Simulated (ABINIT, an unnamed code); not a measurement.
# A GW chain in ABINIT: H4C (I-43m), part 2 of 3

Wanted: ground state, empty states, screening and self-energy for H4C (I-43m).

ABINIT 10.8.3.22 (patched build); LDA and many-body steps on it, plane waves. Known limits of the many-body steps: not at the basis limit.

So far. Step 2 (Ground state): The gap is direct, at Γ.

## 3. Bands along the symmetry lines

Level of this step: DFT, LDA, plane waves, norm-conserving pseudopotentials (ABINIT).

Levels along a band path, at the cheap level, show where the edges lie and whether the meshes to come will hold them.

Input file run.abi:

```
acell 3*1.0 Angstrom
rprim 
  -2.478924680900 2.478924680900 2.478924680900
  2.478924680900 -2.478924680900 2.478924680900
  2.478924680900 2.478924680900 -2.478924680900
ntypat 2
znucl 1 6
natom 5
typat 1 1 1 1 2
xred 
  0.000000000000 0.000000000000 0.746312870000
  0.746312870000 0.000000000000 0.000000000000
  0.000000000000 0.746312870000 0.000000000000
  0.253687130000 0.253687130000 0.253687130000
  0.000000000000 0.000000000000 0.000000000000
pp_dirpath "pseudos"
pseudos "H.upf, C.upf"
ecut 37
iscf -2
irdden 1
kptopt 0
nkpt 50
kpt 
  0.00000000 0.00000000 0.00000000
  0.06250000 -0.06250000 0.06250000
  0.12500000 -0.12500000 0.12500000
  0.18750000 -0.18750000 0.18750000
  0.25000000 -0.25000000 0.25000000
  0.31250000 -0.31250000 0.31250000
  0.37500000 -0.37500000 0.37500000
  0.43750000 -0.43750000 0.43750000
  0.50000000 -0.50000000 0.50000000
  0.43750000 -0.43750000 0.50000000
  0.37500000 -0.37500000 0.50000000
  0.31250000 -0.31250000 0.50000000
  0.25000000 -0.25000000 0.50000000
  0.18750000 -0.18750000 0.50000000
  0.12500000 -0.12500000 0.50000000
  0.06250000 -0.06250000 0.50000000
  0.00000000 0.00000000 0.50000000
  0.00000000 0.00000000 0.43750000
  0.00000000 0.00000000 0.37500000
  0.00000000 0.00000000 0.31250000
  0.00000000 0.00000000 0.25000000
  0.00000000 0.00000000 0.18750000
  0.00000000 0.00000000 0.12500000
  0.00000000 0.00000000 0.06250000
  0.00000000 0.00000000 0.00000000
  0.03125000 0.03125000 0.03125000
  0.06250000 0.06250000 0.06250000
  0.09375000 0.09375000 0.09375000
  0.12500000 0.12500000 0.12500000
  0.15625000 0.15625000 0.15625000
  0.18750000 0.18750000 0.18750000
  0.21875000 0.21875000 0.21875000
  0.25000000 0.25000000 0.25000000
  0.28125000 0.15625000 0.28125000
  0.31250000 0.06250000 0.31250000
  0.34375000 -0.03125000 0.34375000
  0.37500000 -0.12500000 0.37500000
  0.40625000 -0.21875000 0.40625000
  0.43750000 -0.31250000 0.43750000
  0.46875000 -0.40625000 0.46875000
  0.50000000 -0.50000000 0.50000000
  0.25000000 0.25000000 0.25000000
  0.21875000 0.21875000 0.28125000
  0.18750000 0.18750000 0.31250000
  0.15625000 0.15625000 0.34375000
  0.12500000 0.12500000 0.37500000
  0.09375000 0.09375000 0.40625000
  0.06250000 0.06250000 0.43750000
  0.03125000 0.03125000 0.46875000
  -0.00000000 0.00000000 0.50000000
istwfk *1
nband 11
nbdbuf 2
tolwfr 1e-08
nstep 40
prtwf 0
prtvol 0
indata_prefix "in"
outdata_prefix "out"
tmpdata_prefix "tmp"
```

Run with:

```sh
$ abinit run.abi > log
```

Numbers of over 12 decimals in the logs are rounded to 6 here.

The log of the run:

```text
.Version 10.8.3.22 of ABINIT. v10.8.2 released Aug 2026.

 Symmetries : space group I-4 3 m (#217); Bravais cI (body-center cubic)
[... echo of the input left out ...]
== DATASET  1 ==================================================================
-   mpi_nproc: 1, omp_nthreads: -1 (-1 if OMP is not activated)

--- !DatasetInfo
iteration_state: {dtset: 1, }
dimensions: {natom: 5, nkpt: 50, mband: 11, nsppol: 1, nspinor: 1, nspden: 1, mpw: 4448, }
cutoff_energies: {ecut:  37.0, pawecutdg:  -1.0, }
electrons: {nelect:   8.00000000E+00, charge:   0.00000000E+00, occopt:   1.00000000E+00, tsmear:   1.00000000E-02, }

 Real(R)+Recip(G) space primitive vectors, cartesian coordinates (Bohr,Bohr^-1):
 R(1)= -4.6844887  4.6844887  4.6844887  G(1)=  0.0000000  0.1067352  0.1067352
 R(2)=  4.6844887 -4.6844887  4.6844887  G(2)=  0.1067352  0.0000000  0.1067352
 R(3)=  4.6844887  4.6844887 -4.6844887  G(3)=  0.1067352  0.1067352  0.0000000
 Unit cell volume ucvol=  4.1119383E+02 bohr^3
 Angles (23,13,12)=  1.09471221E+02  1.09471221E+02  1.09471221E+02 degrees

 getcut: wavevector=  0.0000  0.0000  0.0000  ngfft=  48  48  48
         ecut(hartree)=     37.000   => boxcut(ratio)=   2.16049

--- Pseudopotential description ------------------------------------------------
- H Generated using ONCVPSP code by D. R. Hamann
-  1.00000   1.00000  180309                  znucl, zion, pspdat
12 -1012 1 -1 1180                            pspcod,pspxc,lmax,lloc,mmax
     nproj     2     1
  pspatm : epsatm=    0.35439867
         --- l  ekb(1:nproj) -->
             0   -1.665338   -0.519510
             1   -0.275071
 pspatm: atomic psp has been read  and splines computed

- C Generated using ONCVPSP code by D. R. Hamann
-  6.00000   4.00000  180309                  znucl, zion, pspdat
12 -1012 1 -1 1234                            pspcod,pspxc,lmax,lloc,mmax
     nproj     2     2
  pspatm : epsatm=    4.35103003
         --- l  ekb(1:nproj) -->
             0    6.431505    0.400560
             1   -4.185684   -0.892924
 pspatm: atomic psp has been read  and splines computed

--------------------------------------------------------------------------------

================================================================================
 prteigrs : about to open file out_EIG
 Non-SCF case, kpt    1 (  0.00000  0.00000  0.00000), residuals and eigenvalues=
  1.42E-09  1.94E-09  4.64E-09  7.29E-09  7.84E-09  9.37E-10  4.20E-09  6.70E-09
[...]
-5.5230E-01 -2.5523E-01 -2.5523E-01 -2.5523E-01  1.2754E-02  1.9499E-01
  1.9499E-01  1.9499E-01  3.3780E-01  3.3780E-01  3.5895E-01
 Non-SCF case, kpt    2 (  0.06250 -0.06250  0.06250), residuals and eigenvalues=
  9.32E-10  7.76E-09  2.40E-09  4.34E-09  5.51E-09  1.35E-09  4.23E-09  4.89E-09
[...]
-5.5169E-01 -2.5697E-01 -2.5602E-01 -2.5602E-01  1.7723E-02  1.9243E-01
[...]
Non-SCF case, kpt   49 (  0.03125  0.03125  0.46875), residuals and eigenvalues=
[...]
-5.4373E-01 -2.8530E-01 -2.6533E-01 -2.5609E-01  8.7720E-02  1.3774E-01
  1.4702E-01  3.0232E-01  3.0964E-01  3.2036E-01  3.4397E-01
 Non-SCF case, kpt   50 ( -0.00000  0.00000  0.50000), residuals and eigenvalues=
[...]
-5.4376E-01 -2.8558E-01 -2.6510E-01 -2.5579E-01  8.6487E-02  1.3808E-01
  1.4795E-01  3.0597E-01  3.0690E-01  3.1944E-01  3.4338E-01

--- !ResultsGS
iteration_state: {dtset: 1, }
comment   : Summary of ground state results
lattice_vectors:
- [ -4.6844887,   4.6844887,   4.6844887, ]
- [  4.6844887,  -4.6844887,   4.6844887, ]
- [  4.6844887,   4.6844887,  -4.6844887, ]
lattice_lengths: [   8.11377,    8.11377,    8.11377, ]
lattice_angles: [109.471, 109.471, 109.471, ] # degrees, (23, 13, 12)
lattice_volume:   4.1119383E+02
convergence: {deltae:  0.000E+00, res2:  0.000E+00, residm:  9.903E-09, diffor:  0.000E+00, }
etotal    :  -8.35899161E+00
entropy   :   0.00000000E+00
fermie    :  -2.55225365E-01
cartesian_stress_tensor: null
pressure_GPa: null
xred      :
- [  9.1638E-20,   9.1638E-20,   7.4631E-01,  H]
- [  7.4631E-01,  -9.1638E-20,   1.2012E-17,  H]
- [ -9.1638E-20,   7.4631E-01,   1.1829E-17,  H]
- [  2.5369E-01,   2.5369E-01,   2.5369E-01,  H]
- [  0.0000E+00,   0.0000E+00,   0.0000E+00,  C]
cartesian_forces: null
force_length_stats: {min: null, max: null, mean: null, }

 Integrated electronic density in atomic spheres:
 ------------------------------------------------
 Atom  Sphere_radius  Integrated_density
[...]
================================================================================

 ----iterations are completed or convergence reached----

 Mean square residual over all n,k,spin=   44.292E-10; max=  99.033E-10
 reduced coordinates (array xred) for    5 atoms
[...]
cartesian coordinates (angstrom) at end:
    1      1.850053     1.850053    -1.850053
    2     -1.850053     1.850053     1.850053
    3      1.850053    -1.850053     1.850053
    4      0.628871     0.628871     0.628871
    5      0.000000     0.000000     0.000000
 length scales=  1.889726125908  1.889726125908  1.889726125908 bohr
              =  1.000000000000  1.000000000000  1.000000000000 angstroms
 prteigrs : about to open file out_EIG
 Eigenvalues (hartree) for nkpt=  50  k points:
 kpt#   1, nband= 11, wtk=  1.00000, kpt=  0.0000  0.0000  0.0000 (reduced coord)
[...]
kpt#   2, nband= 11, wtk=  1.00000, kpt=  0.0625 -0.0625  0.0625 (reduced coord)
[...]
kpt#   3, nband= 11, wtk=  1.00000, kpt=  0.1250 -0.1250  0.1250 (reduced coord)
[...]
kpt#  49, nband= 11, wtk=  1.00000, kpt=  0.0313  0.0313  0.4688 (reduced coord)
  -0.54373   -0.28530   -0.26533   -0.25609    0.08772    0.13774    0.14702    0.30232
   0.30964    0.32036    0.34397
 kpt#  50, nband= 11, wtk=  1.00000, kpt=  0.0000  0.0000  0.5000 (reduced coord)
  -0.54376   -0.28558   -0.26510   -0.25579    0.08649    0.13808    0.14795    0.30597
   0.30690    0.31944    0.34338

== END DATASET(S) ==============================================================
================================================================================

 -outvars: echo values of variables after computation  --------
            nband          11
             nkpt          50
          spgroup         217
 [... the other variables as echoed above ...]

 Calculation completed.
```

Numbers from this step:

```
gap                        : 7.292 eV
k of the valence top       : 0, 0, 0
k of the conduction bottom : 0, 0, 0
least direct gap           : 7.292 eV
```

The gap is 7.292 eV, as in the run before at this level.

Electronic bands along the path, in eV, zero at the top of the highest filled band; v1 is the highest filled band, c1 the lowest empty one:

| point | v4 | v3 | v2 | v1 | c1 | c2 | c3 | c4 |
| --- | --- | --- | --- | --- | --- | --- | --- | --- |
| Γ | -8.08 | 0.00 | 0.00 | 0.00 | 7.29 | 12.25 | 12.25 | 12.25 |
| halfway | -7.88 | -0.45 | -0.29 | -0.29 | 9.05 | 11.92 | 12.10 | 12.10 |
| H | -7.69 | -0.58 | -0.58 | -0.58 | 10.41 | 10.41 | 13.38 | 13.38 |
| halfway | -7.77 | -0.71 | -0.43 | -0.31 | 10.28 | 10.56 | 12.01 | 12.50 |
| N | -7.85 | -0.83 | -0.27 | -0.02 | 9.30 | 10.70 | 10.97 | 15.27 |
| halfway | -7.97 | -0.43 | -0.14 | -0.01 | 8.22 | 11.49 | 11.50 | 13.38 |
| Γ | -8.08 | 0.00 | 0.00 | 0.00 | 7.29 | 12.25 | 12.25 | 12.25 |
| halfway | -7.93 | -0.55 | -0.11 | -0.11 | 8.62 | 11.13 | 11.13 | 13.95 |
| P | -7.83 | -0.43 | -0.43 | -0.43 | 10.46 | 10.46 | 10.46 | 13.10 |
| halfway | -7.79 | -0.61 | -0.61 | -0.17 | 10.61 | 10.61 | 10.63 | 14.30 |
| H | -7.69 | -0.58 | -0.58 | -0.58 | 10.41 | 10.41 | 13.38 | 13.38 |
| jump to P | -7.83 | -0.43 | -0.43 | -0.43 | 10.46 | 10.46 | 10.46 | 13.10 |
| halfway | -7.84 | -0.71 | -0.35 | -0.14 | 9.79 | 10.58 | 10.68 | 14.15 |
| N | -7.85 | -0.83 | -0.27 | -0.02 | 9.30 | 10.70 | 10.97 | 15.27 |

The electronic bands as a text plot (rows in eV, shown from -8.0 to 12.9 only):

```
   12.5 |++++++++++    +++        +++++++               +
   11.6 |    ++++        +++    ++++    +++           ++
   10.7 |        +++++++++++++++           ++++++++++++++++++++++
    9.9 |       +++      +++                 +++  +++       ++++
    9.0 |     ++            +++++          ++                   +
    8.1 |  +++                   ++      ++
    7.2 |++                        ++++++
    6.4 |
    5.5 |
    4.6 |
    3.8 |
    2.9 |
    2.0 |
    1.1 |
    0.3 |****              *****************      ***         ***
   -0.6 |  ************************     *************************
   -1.5 |
   -2.3 |
   -3.2 |
   -4.1 |
   -5.0 |
   -5.8 |
   -6.7 |
   -7.6 |    *********************       ************************
         Γ           H       N        Γ         P        H|P    N
```

## 4. Empty states on the mesh, 4×4×4 mesh, 113 bands

The sums over transitions need many empty states on a uniform mesh; this step solves for them.

Input file run.abi:

```
acell 3*1.0 Angstrom
rprim 
  -2.478924680900 2.478924680900 2.478924680900
  2.478924680900 -2.478924680900 2.478924680900
  2.478924680900 2.478924680900 -2.478924680900
ntypat 2
znucl 1 6
natom 5
typat 1 1 1 1 2
xred 
  0.000000000000 0.000000000000 0.746312870000
  0.746312870000 0.000000000000 0.000000000000
  0.000000000000 0.746312870000 0.000000000000
  0.253687130000 0.253687130000 0.253687130000
  0.000000000000 0.000000000000 0.000000000000
pp_dirpath "pseudos"
pseudos "H.upf, C.upf"
ecut 37
ngkpt 4 4 4
nshiftk 1
shiftk 0 0 0
kptopt 1
chksymbreak 0
iscf -2
irdden 1
istwfk *1
nband 113
nbdbuf 10
tolwfr 1e-09
nstep 60
prtvol 0
indata_prefix "in"
outdata_prefix "out"
tmpdata_prefix "tmp"
```

Run with:

```sh
$ abinit run.abi > log
```

The log of the run:

```text
.Version 10.8.3.22 of ABINIT. v10.8.2 released Aug 2026.

 Symmetries : space group I-4 3 m (#217); Bravais cI (body-center cubic)
[... echo of the input left out ...]
== DATASET  1 ==================================================================
-   mpi_nproc: 1, omp_nthreads: -1 (-1 if OMP is not activated)

--- !DatasetInfo
iteration_state: {dtset: 1, }
dimensions: {natom: 5, nkpt: 8, mband: 113, nsppol: 1, nspinor: 1, nspden: 1, mpw: 4434, }
cutoff_energies: {ecut:  37.0, pawecutdg:  -1.0, }
electrons: {nelect:   8.00000000E+00, charge:   0.00000000E+00, occopt:   1.00000000E+00, tsmear:   1.00000000E-02, }

 Real(R)+Recip(G) space primitive vectors, cartesian coordinates (Bohr,Bohr^-1):
 R(1)= -4.6844887  4.6844887  4.6844887  G(1)=  0.0000000  0.1067352  0.1067352
 R(2)=  4.6844887 -4.6844887  4.6844887  G(2)=  0.1067352  0.0000000  0.1067352
 R(3)=  4.6844887  4.6844887 -4.6844887  G(3)=  0.1067352  0.1067352  0.0000000
 Unit cell volume ucvol=  4.1119383E+02 bohr^3
 Angles (23,13,12)=  1.09471221E+02  1.09471221E+02  1.09471221E+02 degrees

 getcut: wavevector=  0.0000  0.0000  0.0000  ngfft=  48  48  48
         ecut(hartree)=     37.000   => boxcut(ratio)=   2.16049

--- Pseudopotential description ------------------------------------------------
- H Generated using ONCVPSP code by D. R. Hamann
-  1.00000   1.00000  180309                  znucl, zion, pspdat
12 -1012 1 -1 1180                            pspcod,pspxc,lmax,lloc,mmax
     nproj     2     1
  pspatm : epsatm=    0.35439867
         --- l  ekb(1:nproj) -->
             0   -1.665338   -0.519510
             1   -0.275071
 pspatm: atomic psp has been read  and splines computed

- C Generated using ONCVPSP code by D. R. Hamann
-  6.00000   4.00000  180309                  znucl, zion, pspdat
12 -1012 1 -1 1234                            pspcod,pspxc,lmax,lloc,mmax
     nproj     2     2
  pspatm : epsatm=    4.35103003
         --- l  ekb(1:nproj) -->
             0    6.431505    0.400560
             1   -4.185684   -0.892924
 pspatm: atomic psp has been read  and splines computed

--------------------------------------------------------------------------------

================================================================================
 prteigrs : about to open file out_EIG
 Non-SCF case, kpt    1 (  0.00000  0.00000  0.00000), residuals and eigenvalues=
  6.24E-11  9.49E-11  1.61E-10  2.73E-10  2.08E-10  1.08E-10  1.39E-10  5.41E-10
  9.75E-11  1.27E-10  5.59E-11  9.93E-11  2.11E-10  4.83E-11  6.21E-10  8.80E-10
  7.89E-11  1.31E-10  4.98E-10  8.54E-11  9.70E-11  1.54E-10  7.39E-11  1.20E-10
[...]
3.39E-04
 -5.5230E-01 -2.5523E-01 -2.5523E-01 -2.5523E-01  1.2754E-02  1.9499E-01
  1.9499E-01  1.9499E-01  3.3780E-01  3.3780E-01  3.5895E-01  3.5895E-01
  3.5895E-01  5.1773E-01  5.1773E-01  5.1773E-01  5.9036E-01  6.7893E-01
[...]
2.8055E+00  2.8055E+00  2.8079E+00  2.8269E+00  2.8269E+00  2.8269E+00
  2.8645E+00  2.8645E+00  2.9002E+00  2.9002E+00  2.9002E+00  2.9119E+00
  2.9119E+00  2.9119E+00  2.9437E+00  2.9913E+00  2.9920E+00
 prteigrs : prtvol=0 or 1, do not print more k-points.

--- !ResultsGS
iteration_state: {dtset: 1, }
comment   : Summary of ground state results
lattice_vectors:
- [ -4.6844887,   4.6844887,   4.6844887, ]
- [  4.6844887,  -4.6844887,   4.6844887, ]
- [  4.6844887,   4.6844887,  -4.6844887, ]
lattice_lengths: [   8.11377,    8.11377,    8.11377, ]
lattice_angles: [109.471, 109.471, 109.471, ] # degrees, (23, 13, 12)
lattice_volume:   4.1119383E+02
convergence: {deltae:  0.000E+00, res2:  0.000E+00, residm:  9.927E-10, diffor:  0.000E+00, }
etotal    :  -8.35899161E+00
entropy   :   0.00000000E+00
fermie    :  -2.55225365E-01
cartesian_stress_tensor: null
pressure_GPa: null
xred      :
- [  9.1638E-20,   9.1638E-20,   7.4631E-01,  H]
- [  7.4631E-01,  -9.1638E-20,   1.2012E-17,  H]
- [ -9.1638E-20,   7.4631E-01,   1.1829E-17,  H]
- [  2.5369E-01,   2.5369E-01,   2.5369E-01,  H]
- [  0.0000E+00,   0.0000E+00,   0.0000E+00,  C]
cartesian_forces: null
force_length_stats: {min: null, max: null, mean: null, }

 Integrated electronic density in atomic spheres:
 ------------------------------------------------
 Atom  Sphere_radius  Integrated_density
[...]
================================================================================

 ----iterations are completed or convergence reached----

 Mean square residual over all n,k,spin=   30.666E-11; max=  99.268E-11
 reduced coordinates (array xred) for    5 atoms
[...]
0.253687130000      0.253687130000      0.253687130000
       0.000000000000      0.000000000000      0.000000000000

 cartesian coordinates (angstrom) at end:
    1      1.850053     1.850053    -1.850053
    2     -1.850053     1.850053     1.850053
    3      1.850053    -1.850053     1.850053
    4      0.628871     0.628871     0.628871
    5      0.000000     0.000000     0.000000
 length scales=  1.889726125908  1.889726125908  1.889726125908 bohr
              =  1.000000000000  1.000000000000  1.000000000000 angstroms
 prteigrs : about to open file out_EIG
 Eigenvalues (hartree) for nkpt=   8  k points:
 kpt#   1, nband=113, wtk=  0.01563, kpt=  0.0000  0.0000  0.0000 (reduced coord)
[...]
2.80547    2.80547    2.80787    2.82690    2.82690    2.82690    2.86453    2.86453
   2.90022    2.90022    2.90022    2.91193    2.91193    2.91193    2.94369    2.99134
   2.99196
 prteigrs : prtvol=0 or 1, do not print more k-points.

== END DATASET(S) ==============================================================
================================================================================

 -outvars: echo values of variables after computation  --------
            nband         113
             nkpt           8
          spgroup         217
 [... the other variables as echoed above ...]

 Calculation completed.
```

Numbers from this step:

| Property | Result |
| --- | --- |
| gap | 7.292 eV |
| k of the valence top | 0, 0, 0 |
| k of the conduction bottom | 0, 0, 0 |
| least direct gap | 7.292 eV |
| k points computed | 8 |
| lowest point of the top converged band, above the valence top | 79.5168 eV |

On this mesh the gap is 7.292 eV.

[end of part 2 of 3]

[Paths, hosts, dates, memory and timing lines, banners, echoed tables and standing remarks are left out of the program output.]

[Logs are printed without paths, hosts, clocks, repeated set-up lines and the standing remarks that a program may print on its own settings, such as how far it seeks lower states.]

[Runs of the session that timed out or met a known fault of the program may be left out.]

[Hosts, paths, dates, database ids (printed as entryN), source tags and the programs' standing remarks are cut or masked in the printed files.]

[G0W0 gaps are taken among the corrected bands and points alone; a level outside them can change the order at an edge.]

[Where the unnamed code stands beside ABINIT at settings called matched, ABINIT's density can come from a denser mesh and the files from another edition; pairs whose starting gaps differed by over 0.03 eV were left out, so agreement reads better than it is.]
